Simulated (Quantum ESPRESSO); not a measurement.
# Bands by layer and vacuum level of monolayer HfNCl, part 3 of 6

Wanted: the bands by layer, the work function or ionisation potential, and valence spectra of monolayer HfNCl.

Quantum ESPRESSO 7.5; DFT, PBEsol, plane waves, ultrasoft GBRV pseudopotentials, scalar-relativistic (the session's first sound run).

So far, gap on the k-mesh (eV): step 2 (the crystal that the slab is cut from) 2.31.

**4. Self-consistent run**

The self-consistent run comes first.

Input file scf.in:

```
&control
  calculation = 'scf'
  prefix = 'pes'
  outdir = './tmp'
  pseudo_dir = './pp'
  tprnfor = .true.
/
&system
  ibrav = 0
  nat = 6
  ntyp = 3
  ecutwfc = 40.0
  ecutrho = 200.0
  occupations = 'smearing'
  nbnd = 32
  smearing = 'fd'
  degauss = 0.00147
/
&electrons
  conv_thr = 3.6e-08
  mixing_beta = 0.3
  electron_maxstep = 120
  mixing_mode = 'local-TF'
/
ATOMIC_SPECIES
Cl 35.4500 cl_pbesol_v1.4.uspp.F.UPF
Hf 178.4900 hf_pbesol_v1.uspp.F.UPF
N 14.0070 n_pbesol_v1.2.uspp.F.UPF
CELL_PARAMETERS angstrom
 3.564586890 0.000000000 0.000000000
 -1.782293440 3.087021360 0.000000000
 0.000000000 0.000000000 21.205206970
ATOMIC_POSITIONS crystal
Cl 0.333333330 0.666666670 0.644364990
Hf 0.666666670 0.333333330 0.560629400
N 0.000000000 0.000000000 0.540145730
N 0.666666670 0.333333330 0.459854270
Hf 0.000000000 0.000000000 0.439370600
Cl 0.333333330 0.666666670 0.355635010
K_POINTS automatic
12 12 1 0 0 0
```

Run with:

```console
$ OMP_NUM_THREADS=1 mpirun -n 4 pw.x -nk 4 -in scf.in > scf.out
```

What it wrote:

```text
[banner, memory and clock lines left out]
Program PWSCF v.7.5 starts

          URL

     Message from routine setup:
     using ibrav=0 with symmetry is DISCOURAGED, use correct ibrav instead

     G-vector sticks info

     bravais-lattice index     =            0
     lattice parameter (alat)  =       6.7361  a.u.
     unit-cell volume          =    1574.6642 (a.u.)^3
     number of atoms/cell      =            6
     number of atomic types    =            3
     number of electrons       =        48.00
     number of Kohn-Sham states=           32
     kinetic-energy cutoff     =      40.0000  Ry
     charge density cutoff     =     200.0000  Ry
     scf convergence threshold =      3.6E-08
     mixing beta               =       0.3000
     number of iterations used =            8  local-TF  mixing
     Exchange-correlation= SLA  PW   PSX  PSC
                           (   1   4  10   8   0   0   0)

     celldm(1)=   6.736093  celldm(2)=   0.000000  celldm(3)=   0.000000
     celldm(4)=   0.000000  celldm(5)=   0.000000  celldm(6)=   0.000000

     crystal axes: (cart. coord. in units of alat)
               a(1) = (   1.000000   0.000000   0.000000 )
               a(2) = (  -0.500000   0.866025   0.000000 )
               a(3) = (   0.000000   0.000000   5.948854 )

     reciprocal axes: (cart. coord. in units 2 pi/alat)
               b(1) = (  1.000000  0.577351 -0.000000 )
               b(2) = (  0.000000  1.154701  0.000000 )
               b(3) = (  0.000000 -0.000000  0.168100 )

     PseudoPot. # 1 for Cl read from file:
     ./pp/cl_pbesol_v1.4.uspp.F.UPF
     Pseudo is Ultrasoft + core correction, Zval =  7.0
     Generated by new atomic code, or converted to UPF format
     Using radial grid of  909 points,  6 beta functions with:
                l(1) =   0
                l(2) =   0
                l(3) =   1
                l(4) =   1
                l(5) =   2
                l(6) =   2
     Q(r) pseudized with  8 coefficients,  rinner =    1.300   1.300   1.300
                                                       1.300   1.300

     PseudoPot. # 2 for Hf read from file:
     ./pp/hf_pbesol_v1.uspp.F.UPF
     Pseudo is Ultrasoft + core correction, Zval = 12.0
     Generated by new atomic code, or converted to UPF format
     Using radial grid of  921 points,  8 beta functions with:
                l(1) =   0
                l(2) =   0
                l(3) =   0
                l(4) =   1
                l(5) =   1
                l(6) =   2
                l(7) =   2
                l(8) =   3
     Q(r) pseudized with  6 coefficients,  rinner =    1.200   1.200   1.200
                                                       1.200   1.200   1.200
                                                       1.200

     PseudoPot. # 3 for N  read from file:
     ./pp/n_pbesol_v1.2.uspp.F.UPF
     Pseudo is Ultrasoft + core correction, Zval =  5.0
     Generated by new atomic code, or converted to UPF format
     Using radial grid of  729 points,  4 beta functions with:
                l(1) =   0
                l(2) =   0
                l(3) =   1
                l(4) =   1
     Q(r) pseudized with  8 coefficients,  rinner =    0.900   0.900   0.900

     atomic species   valence    mass     pseudopotential
     Cl                7.00    35.45000     Cl( 1.00)
     Hf               12.00   178.49000     Hf( 1.00)
     N                 5.00    14.00700     N ( 1.00)

     12 Sym. Ops., with inversion, found ( 6 have fractional translation)

   Cartesian axes

     site n.     atom                  positions (alat units)
         1        Cl     tau(   1) = (  -0.0000000   0.5773500   3.8332332  )
         2        Hf     tau(   2) = (   0.5000000   0.2886750   3.3351024  )
         3        N      tau(   3) = (   0.0000000   0.0000000   3.2132481  )
         4        N      tau(   4) = (   0.5000000   0.2886750   2.7356059  )
         5        Hf     tau(   5) = (   0.0000000   0.0000000   2.6137516  )
         6        Cl     tau(   6) = (  -0.0000000   0.5773500   2.1156208  )

     number of k points=    19  Fermi-Dirac smearing, width (Ry)=  0.0015
                       cart. coord. in units 2pi/alat
        k(    1) = (   0.0000000   0.0000000   0.0000000), wk =   0.0138889
        k(    2) = (   0.0000000   0.0962251   0.0000000), wk =   0.0833333
        k(    3) = (   0.0000000   0.1924502   0.0000000), wk =   0.0833333
        k(    4) = (   0.0000000   0.2886753   0.0000000), wk =   0.0833333
        k(    5) = (   0.0000000   0.3849004   0.0000000), wk =   0.0833333
        k(    6) = (   0.0000000   0.4811254   0.0000000), wk =   0.0833333
        k(    7) = (   0.0000000  -0.5773505   0.0000000), wk =   0.0416667
        k(    8) = (   0.0833333   0.1443376   0.0000000), wk =   0.0833333
        k(    9) = (   0.0833333   0.2405627   0.0000000), wk =   0.1666667
        k(   10) = (   0.0833333   0.3367878   0.0000000), wk =   0.1666667
        k(   11) = (   0.0833333   0.4330129   0.0000000), wk =   0.1666667
        k(   12) = (   0.0833333   0.5292380   0.0000000), wk =   0.1666667
        k(   13) = (   0.1666667   0.2886753   0.0000000), wk =   0.0833333
        k(   14) = (   0.1666667   0.3849004   0.0000000), wk =   0.1666667
        k(   15) = (   0.1666667   0.4811254   0.0000000), wk =   0.1666667
        k(   16) = (   0.1666667   0.5773505   0.0000000), wk =   0.0833333
        k(   17) = (   0.2500000   0.4330129   0.0000000), wk =   0.0833333
        k(   18) = (   0.2500000   0.5292380   0.0000000), wk =   0.1666667
        k(   19) = (   0.3333333   0.5773505   0.0000000), wk =   0.0277778

     Dense  grid:    75157 G-vectors     FFT dimensions: (  36,  36, 192)

     Smooth grid:    53915 G-vectors     FFT dimensions: (  27,  27, 162)

     Check: negative core charge=   -0.000017

     Initial potential from superposition of free atoms

     starting charge      44.0000, renormalised to      48.0000

     negative rho (up, down):  2.737E-01 0.000E+00
     Starting wfcs are   42 randomized atomic wfcs

     per-process dynamical memory:    90.2 Mb

     Self-consistent Calculation

     iteration #  1     ecut=    40.00 Ry     beta= 0.30
     Davidson diagonalization with overlap
     ethr =  1.00E-02,  avg # of iterations =  2.4

     negative rho (up, down):  2.536E-01 0.000E+00

     total energy              =    -425.49650682 Ry
     estimated scf accuracy    <      11.54118129 Ry

     iteration #  2     ecut=    40.00 Ry     beta= 0.30
     Davidson diagonalization with overlap
     ethr =  1.00E-02,  avg # of iterations =  1.0

[...]
iteration # 11     ecut=    40.00 Ry     beta= 0.30
     Davidson diagonalization with overlap
     ethr =  4.12E-05,  avg # of iterations =  4.0

     negative rho (up, down):  2.872E-01 0.000E+00

     total energy              =    -424.51972725 Ry
     estimated scf accuracy    <       0.00828536 Ry

     iteration # 12     ecut=    40.00 Ry     beta= 0.30
     Davidson diagonalization with overlap
     ethr =  1.73E-05,  avg # of iterations =  4.6

     negative rho (up, down):  2.791E-01 0.000E+00

     total energy              =    -424.51975871 Ry
     estimated scf accuracy    <       0.00261242 Ry

     iteration # 13     ecut=    40.00 Ry     beta= 0.30
     Davidson diagonalization with overlap
     ethr =  5.44E-06,  avg # of iterations =  4.1

     negative rho (up, down):  2.687E-01 0.000E+00

     total energy              =    -424.51983122 Ry
     estimated scf accuracy    <       0.00069391 Ry

     iteration # 14     ecut=    40.00 Ry     beta= 0.30
     Davidson diagonalization with overlap
     ethr =  1.45E-06,  avg # of iterations =  5.2

     negative rho (up, down):  2.628E-01 0.000E+00

     total energy              =    -424.51991081 Ry
     estimated scf accuracy    <       0.00016294 Ry

     iteration # 15     ecut=    40.00 Ry     beta= 0.30
     Davidson diagonalization with overlap
     ethr =  3.39E-07,  avg # of iterations =  5.6

     negative rho (up, down):  2.622E-01 0.000E+00

     total energy              =    -424.51980419 Ry
     estimated scf accuracy    <       0.00175226 Ry

     iteration # 16     ecut=    40.00 Ry     beta= 0.30
     Davidson diagonalization with overlap
     ethr =  3.39E-07,  avg # of iterations =  4.4

     negative rho (up, down):  2.619E-01 0.000E+00

     total energy              =    -424.51989345 Ry
     estimated scf accuracy    <       0.00016635 Ry

     iteration # 17     ecut=    40.00 Ry     beta= 0.30
     Davidson diagonalization with overlap
     ethr =  3.39E-07,  avg # of iterations =  2.0

     negative rho (up, down):  2.620E-01 0.000E+00

     total energy              =    -424.51991393 Ry
     estimated scf accuracy    <       0.00000762 Ry

     iteration # 18     ecut=    40.00 Ry     beta= 0.30
     Davidson diagonalization with overlap
     ethr =  1.59E-08,  avg # of iterations =  4.0

     negative rho (up, down):  2.619E-01 0.000E+00

     total energy              =    -424.51991713 Ry
     estimated scf accuracy    <       0.00000084 Ry

     iteration # 19     ecut=    40.00 Ry     beta= 0.30
     Davidson diagonalization with overlap
     ethr =  1.74E-09,  avg # of iterations =  4.8

     negative rho (up, down):  2.618E-01 0.000E+00

     total energy              =    -424.51991619 Ry
     estimated scf accuracy    <       0.00000766 Ry

     iteration # 20     ecut=    40.00 Ry     beta= 0.30
     Davidson diagonalization with overlap
     ethr =  1.74E-09,  avg # of iterations =  4.5

     negative rho (up, down):  2.618E-01 0.000E+00

     total energy              =    -424.51991717 Ry
     estimated scf accuracy    <       0.00000012 Ry

     iteration # 21     ecut=    40.00 Ry     beta= 0.30
     Davidson diagonalization with overlap
     ethr =  2.40E-10,  avg # of iterations =  2.4

     negative rho (up, down):  2.618E-01 0.000E+00

     End of self-consistent calculation

          k = 0.0000 0.0000 0.0000 (  6729 PWs)   bands (ev):

   -60.9263 -60.9041 -29.9130 -29.5812 -29.5811 -29.5417 -29.5099 -29.5099
   -15.2738 -15.0025 -13.4188 -12.6867  -4.1842  -4.1107  -4.1107  -3.6718
    -3.5118  -3.5118  -2.3915  -1.4709  -1.4709  -1.4102  -1.4102  -0.1493
     3.3419   3.3419   3.7229   4.5538   4.5538   4.8122   5.0291   5.5230

          k = 0.0000 0.0962 0.0000 (  6709 PWs)   bands (ev):

   -60.9253 -60.9038 -29.9088 -29.6162 -29.5871 -29.5314 -29.5271 -29.5132
   -15.2091 -14.9616 -13.3944 -12.6583  -4.3771  -4.1960  -4.0498  -3.6519
    -3.4079  -3.3684  -2.2574  -1.7900  -1.5978  -1.5871  -1.3978  -0.1503
     3.4031   3.4152   3.7881   4.6206   4.7862   5.0024   5.2405   5.6382

          k = 0.0000 0.1925 0.0000 (  6710 PWs)   bands (ev):

   -60.9225 -60.9029 -29.8993 -29.6872 -29.6031 -29.5756 -29.5239 -29.5227
   -15.0367 -14.8528 -13.3192 -12.5813  -4.6651  -4.2563  -3.8786  -3.8318
    -3.1557  -3.1264  -2.4399  -2.0967  -1.8309  -1.8014  -1.4388  -0.2733
     3.5347   3.5542   4.0854   4.7930   5.3043   5.5226   5.6491   6.0000

          k = 0.0000 0.2887 0.0000 (  6714 PWs)   bands (ev):

   -60.9185 -60.9020 -29.8949 -29.7724 -29.6263 -29.6245 -29.5359 -29.5294
   -14.8161 -14.7108 -13.1893 -12.4791  -4.8786  -4.3046  -3.9416  -3.6359
    -3.4744  -2.9423  -2.7714  -2.0817  -2.0365  -1.7150  -1.4420  -0.4917
     3.7307   3.7436   4.4374   5.0058   5.7153   6.0074   6.1211   6.5136

          k = 0.0000 0.3849 0.0000 (  6734 PWs)   bands (ev):

[...]
k = 0.0000 0.4811 0.0000 (  6764 PWs)   bands (ev):

[...]
k = 0.0000-0.5774 0.0000 (  6746 PWs)   bands (ev):

[...]
k = 0.0833 0.1443 0.0000 (  6721 PWs)   bands (ev):

[...]
k = 0.0833 0.2406 0.0000 (  6709 PWs)   bands (ev):

[...]
k = 0.0833 0.3368 0.0000 (  6722 PWs)   bands (ev):

[...]
k = 0.0833 0.4330 0.0000 (  6728 PWs)   bands (ev):

[...]
k = 0.0833 0.5292 0.0000 (  6744 PWs)   bands (ev):

[...]
k = 0.1667 0.2887 0.0000 (  6725 PWs)   bands (ev):

[...]
k = 0.1667 0.3849 0.0000 (  6707 PWs)   bands (ev):

[...]
k = 0.1667 0.4811 0.0000 (  6738 PWs)   bands (ev):

[...]
k = 0.1667 0.5774 0.0000 (  6734 PWs)   bands (ev):

[...]
k = 0.2500 0.4330 0.0000 (  6717 PWs)   bands (ev):

[...]
k = 0.2500 0.5292 0.0000 (  6738 PWs)   bands (ev):

   -60.9063 -60.9025 -29.9063 -29.8941 -29.7634 -29.6500 -29.6002 -29.5700
   -14.4005 -14.3987 -12.5630 -12.3423  -4.9959  -4.3957  -4.0532  -3.8184
    -3.4428  -3.3504  -3.2772  -2.4493  -2.0281  -1.7420  -1.1477  -0.3147
     2.3768   3.6615   5.2657   5.3100   5.6736   6.0485   6.6016   6.9945

          k = 0.3333 0.5774 0.0000 (  6711 PWs)   bands (ev):

   -60.9041 -60.9041 -29.8930 -29.8930 -29.7864 -29.6634 -29.5855 -29.5855
   -14.3830 -14.3802 -12.4236 -12.4236  -4.6902  -4.6902  -3.9083  -3.7964
    -3.7964  -3.2424  -3.1929  -2.3642  -2.3642  -1.4400  -1.4400  -0.2264
     2.2116   3.4936   5.3427   5.3427   5.8184   6.1640   6.8410   6.8410

     the Fermi energy is     0.8513 ev

!    total energy              =    -424.51991719 Ry
     estimated scf accuracy    <          6.6E-09 Ry
     smearing contrib. (-TS)   =       0.00000000 Ry
     internal energy E=F+TS    =    -424.51991719 Ry

     The total energy is F=E-TS. E is the sum of the following terms:
     one-electron contribution =   -2300.79179276 Ry
     hartree contribution      =    1155.40323292 Ry
     xc contribution           =    -180.25876725 Ry
     ewald contribution        =     901.12740989 Ry

     convergence has been achieved in  21 iterations

     negative rho (up, down):  2.618E-01 0.000E+00

     Forces acting on atoms (cartesian axes, Ry/au):

     atom    1 type  1   force =     0.00000000    0.00000000    0.00264225
     atom    2 type  2   force =     0.00000000   -0.00000000    0.00156176
     atom    3 type  3   force =     0.00000000   -0.00000000   -0.00038048
     atom    4 type  3   force =     0.00000000    0.00000000    0.00038048
     atom    5 type  2   force =     0.00000000    0.00000000   -0.00156176
     atom    6 type  1   force =     0.00000000   -0.00000000   -0.00264225

     Total force =     0.004374     Total SCF correction =     0.000207

     XML data file, charge density, pseudopotentials, collected wavefunctions

                                        0.00s GPU  (     511 calls)
```

Elapsed: 40 s, on 4 MPI ranks of Intel Xeon 6975P-C (Granite Rapids), shared host.

Numbers from this step:

| Property | Result |
| --- | --- |
| free energy | -5775.8877 eV |
| Fermi energy | 0.8513 eV |

**5. Planar potential and vacuum level**

pp.x writes the bare plus Hartree potential and average.x takes its planar mean, whose flat part in the vacuum is the vacuum level.

Input file pp.in:

```
&inputpp
  prefix = 'pes'
  outdir = './tmp'
  filplot = 'v.dat'
  plot_num = 11
/
```

Input file average.in:

```
1
v.dat
1.0
400
3
3.779
```

Run with:

```console
$ OMP_NUM_THREADS=1 pp.x -in pp.in > pp.out
$ OMP_NUM_THREADS=1 average.x < average.in > average.out
```

What it wrote:

```text
[banner, memory and clock lines left out]
Program POST-PROC v.7.5 starts

          URL

     ./tmp/pes.save/

     IMPORTANT: XC functional enforced from input :
     Exchange-correlation= PBESOL
                           (   1   4  10   8   0   0   0)
     Any further DFT definition will be discarded
     Please, verify this is what you really want

     G-vector sticks info

     Check: negative core charge=   -0.000017

     negative rho (up, down):  2.618E-01 0.000E+00

     Calling punch_plot, plot_num =  11
     Writing data to file  v.dat
     Message from routine chdens:
     namelist plot not found or invalid, exiting
```

The job ended after 3.8 s (1 MPI rank).

This step gave:

- ionisation potential, upper face: 6.678 eV
- upper vacuum level less the lowest empty level (Kohn–Sham affinity): 4.317 eV
- ionisation potential, lower face: 6.678 eV

From the valence-band maximum. Planar mean, electrostatic potential against z:

```csv
z (Å),"planar mean, electrostatic potential (eV)"
0.0,6.68
0.5,6.68
1.0,6.68
1.5,6.68
2.0,6.68
2.5,6.68
3.0,6.68
3.5,6.68
4.0,6.68
4.5,6.68
5.0,6.67
5.5,6.64
6.0,6.46
6.5,5.48
7.0,0.202
7.5,-10.4
8.0,-4.06
8.5,-2.11
9.0,-4.69
9.5,-9.42
10.0,-7.94
10.5,0.972
11.0,-2.99
11.5,-11.7
12.0,-5.45
12.5,-3.42
13.0,-1.57
13.5,-9.63
14.0,-4.96
14.5,4.26
15.0,6.25
15.5,6.60
16.0,6.66
16.5,6.68
17.0,6.68
17.5,6.68
18.0,6.68
18.5,6.68
19.0,6.68
19.5,6.68
20.0,6.68
20.5,6.68
21.0,6.68
```

[end of part 3 of 6]

[Logs are printed without paths, hosts, clocks, repeated set-up lines and the standing remarks that a program may print on its own settings, such as how far it seeks lower states.]

[Hosts, paths, dates, database ids (printed as entryN), source tags and the programs' standing remarks are cut or masked in the printed files.]

[Maps of the electrostatic potential energy from the unnamed code leave out the sawtooth potential of an applied field or a dipole correction, so their vacuum need not be flat; work functions include it.]
